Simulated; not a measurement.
# CuAgO2: exchange against strain, a fit and a prediction

One exchange coupling of CuAgO2 was computed for several values of isotropic strain. Fit a simple law to all rows but one, and predict the row left out.

Main program and level: unnamed code; PBEsol with U = 6 eV on Cu d; plane-wave spin-polarised DFT, collinear, PAW, exchange couplings from one run's states; PAW set soft_1.

In doubt: couplings from runs with rigid moments are approximate, which bears on exchange couplings and what follows from them.

### Step 1. Starting point

It takes space group Pmmm (No. 47, orthorhombic). The conventional cell has a = 2.816 Å, b = 3.354 Å, c = 5.404 Å, α = 90.00°, β = 90.00°, γ = 90.00°. Nearest to Cu lie 4 O at 1.88 Å. Nearest to Ag lie 4 O at 2.23 Å. O has 2 Cu at 1.88 Å and 2 Ag at 2.23 Å nearest. Farther neighbours and most contacts between anions are not listed.

### Step 2. The reference run

input.yaml

```yaml
crystal:
  lattice:
    - [5.63288562, 0.0, 0.0]
    - [2.81644281, 3.35389257, 0.0]
    - [0.0, 0.0, 5.40417723]
  atoms:
    - { symbol: Cu, position: [0.0, 0.5, 0.5], spin: 0.4 }
    - { symbol: Cu, position: [0.5, 0.5, 0.5], spin: -0.4 }
    - { symbol: Ag, position: [0.0, 0.0, 0.0] }
    - { symbol: Ag, position: [0.5, 0.0, 0.0] }
    - { symbol: O, position: [0.75, 0.5, 0.27084978] }
    - { symbol: O, position: [0.25, 0.5, 0.27084978] }
    - { symbol: O, position: [0.75, 0.5, 0.72915022] }
    - { symbol: O, position: [0.25, 0.5, 0.72915022] }
magnetization:
  spin_polarized: true
kpoints:
  mp_grid: { grid: [8, 8, 5] }
  band_path:
    path:
      - [0.0, 0.0, 0.0]
      - [0.0, 0.5, 0.0]
      - [0.1474070833, 0.5737035416, 0.0]
      - [0.8525929167, 0.4262964584, 0.0]
      - [0.0, 0.0, 0.0]
      - [0.0, 0.0, 0.5]
      - [0.8525929167, 0.4262964584, 0.5]
    npoints: 11
hamiltonian:
  xc: pbesol
  hubbard:
    sites: [{ species: Cu, l: d, u_eff: 6.0, starting_ns: occupation_matrices }]
    projectors: ortho-atomic
  pseudopotentials: { kind: paw, paw: { folder: soft_1 }, xc_functional: pbe }
scf:
  occupations: { method: fermi_dirac, width: 0.05 }
  lower_state_search: "off"
output:
  write_bands: true
  eigenstates:
    nscf_kmesh: { grid: [8, 8, 5] }
    top_band: c100
    exchange_couplings: { magnetic: [{ species: Cu }], moments: rigid }
checkpoint:
  read: ground.run
```

Started as:

```bash
$ dft run input.yaml --threads 4 --pin off --max-ram 8192MiB --backend cpu --events-out ev --progress --plain --runs-dir out
```

Numbers of over 12 decimals in the logs are rounded to 6 here.

Log:

```text
[...]
k-point 1 ↑: bands = [... 46 lower, 8.0877, 8.4576, 9.5173, 10.5487, 10.8888, 11.7537, 11.9207, 13.4551, ... 7 higher]
  k-point 2 ↑: bands = [... 46 lower, 8.4864, 9.0943, 9.4019, 10.0402, 10.1975, 11.4843, 12.9389, 14.0989, ... 7 higher]
  k-point 62 ↓: bands = [... 46 lower, 8.1664, 8.2395, 9.2434, 9.5924, 10.3784, 10.7492, 14.0350, 14.9331, ... 7 higher]
Occupation matrices written to <dir>
[key lines of the parts left out:]
SCF converged after 18 iterations
Magnetization: 0.0000 μB (50.0000 up, 50.0000 down)
Free energy (F): -30455.605023 eV
Fermi energy:    10.313401 eV
```

It took 76 s on 4 threads of Arm Neoverse V1, shared host; peak memory 1.6 GiB; 4.9 min of CPU time.

The state is antiferromagnetic, the couplings are taken by the formula for rigid moments, and E = −Σ J_ij e_i·e_j over ordered pairs of unit vectors. The series follows the Cu–Cu pairs at 5.40 Å that are the strongest in this run. The other runs scale the cell and the atoms with it by 1 + ε, without relaxing, and converge the same order anew.

### Step 3. The series

| strain ε (%) | J (meV) | mean-field temperature (K) | largest moment (μB) | cheapest rotation on the mesh | gap |
| --- | --- | --- | --- | --- | --- |
| -4 | 2.818 | 102 | 0.31 | negative | none |
| -2 | 3.01 | 100 | 0.33 | negative | none |
| -1 | 3.077 | 98.5 | 0.34 | negative | none |
| 0 | 3.127 | 97.3 | 0.35 | negative | none |
| +1 | 3.162 | 97.0 | 0.36 | negative | none |
| +2 | ? | ? | ? | ? | ? |
| +4 | 3.197 | 93.8 | 0.38 | negative | none |

The cheapest rotation is the lowest energy of a small turn of the moments; a negative one marks a state that is not the lowest by its couplings. Wanted: J at strain ε = +2 %.

### Step 4. The fit

J is a net of several terms, and no law is assured; as a first guess try a power of the distance, |J| ∝ d^(−n), a straight line of ln|J| against ln(1 + ε): ln|J| = a + b ln(1 + ε), with n = −b.

| x = ln(1 + ε) | y = ln\|J\| | x − x̄ | y − ȳ | fit |
| --- | --- | --- | --- | --- |
| -0.04082 | 1.036 | -0.0372 | -0.0832 | 1.062 |
| -0.02020 | 1.102 | -0.0166 | -0.0173 | 1.094 |
| -0.01005 | 1.124 | -0.00640 | 0.00472 | 1.109 |
| 0 | 1.140 | 0.00365 | 0.0208 | 1.125 |
| 0.009950 | 1.151 | 0.0136 | 0.0320 | 1.140 |
| 0.03922 | 1.162 | 0.0429 | 0.0430 | 1.185 |

With x̄ = -0.003651 and ȳ = 1.119, least squares gives b = Σ(x − x̄)(y − ȳ)/Σ(x − x̄)² = 1.528 and a = ȳ − b x̄ = 1.125. At x = 0.01980 the line gives y = 1.155, so J = 3.17 meV.

### Step 5. Outcome

```
J predicted by the fit                     : 3.17 meV
J of the withheld run                      : 3.19 meV
mean-field temperature of the withheld run : 96.1 K
largest moment of the withheld run         : 0.369 μB
its cheapest rotation and gap              : negative, none
```

In words: The fit predicts 3.17 meV, and the withheld run gave 3.19 meV: a miss of under 1 %. The line holds the rows used within 3 % of J. The mean exponent is n = -1.5; between neighbouring rows it runs from -3.2 to -0.38. This coupling grows as the lattice expands, against what falling overlap alone would give. In 7 of the 7 runs the program gave no Tyablikov temperature (state not lowest). In every row the state is not the lowest by its own couplings, so another order may lie lower. Where the cheapest rotation is negative the state is not the lowest by its own couplings, or nearly so, and the mean-field temperature can be that of another order; the fit is made on J alone. At constrained moments the reference run gives 3.52 meV for these pairs.

**Limits.** Computed site moments are counted inside spheres whose size follows the cell. Couplings at rigid moments can miss size and sign. Atoms were strained with the cell and not relaxed. Temperatures are mean-field values for classical spins, which lie above the model's own transition. Against total energies, these couplings put the other orders at 3.5 meV («ferro +», self-consistent 6.5), 5.4 meV («antiferro q=(0,1/2,0) +−», self-consistent 7.1), 20 meV («antiferro q=(0,1/2,1/2) +−», self-consistent 11) and 16 meV («antiferro q=(1/2,1/2,1/2) +−», self-consistent 13) a magnetic atom above «antiferro q=(1/2,1/2,0) +−» (free energies at a smearing of 0.05 eV; pairs out to 11.7 Å, the last 1 Å of which moves the sums by up to 0.21 meV; q in fractions of the reciprocal vectors of the smallest cell). The cell is a computed entry of a database, at its computed volume; whether it is the phase that this substance takes at low temperature was not checked, so the results belong to this structure alone. Left out of this account: 1 Monte Carlo run that failed a check (kept pairs that miss the full mean field or do not join the spins in all directions, a cold end out of equilibrium, or a doubtful anisotropy). The program's own search for lower states was off in the run that this rests on. This state has no gap, for one spin at least. Whether the real crystal is a metal was not checked: correlation or a distortion that this level or cell lacks can open a gap in such compounds, and a U can create order in a metal.

[Logs and program files are shortened in this print: banners, set-up blocks, solver, clock and traceback lines can be left out without a mark of their own.]

[Logs are printed without paths, hosts, clocks, repeated set-up lines and the standing remarks that a program may print on its own settings, such as how far it seeks lower states.]

[Hosts, paths, dates, database ids (printed as entryN), source tags and the programs' standing remarks are cut or masked in the printed files.]

[Where a cell is said to come from a database of computed structures, the database is the Materials Project.]
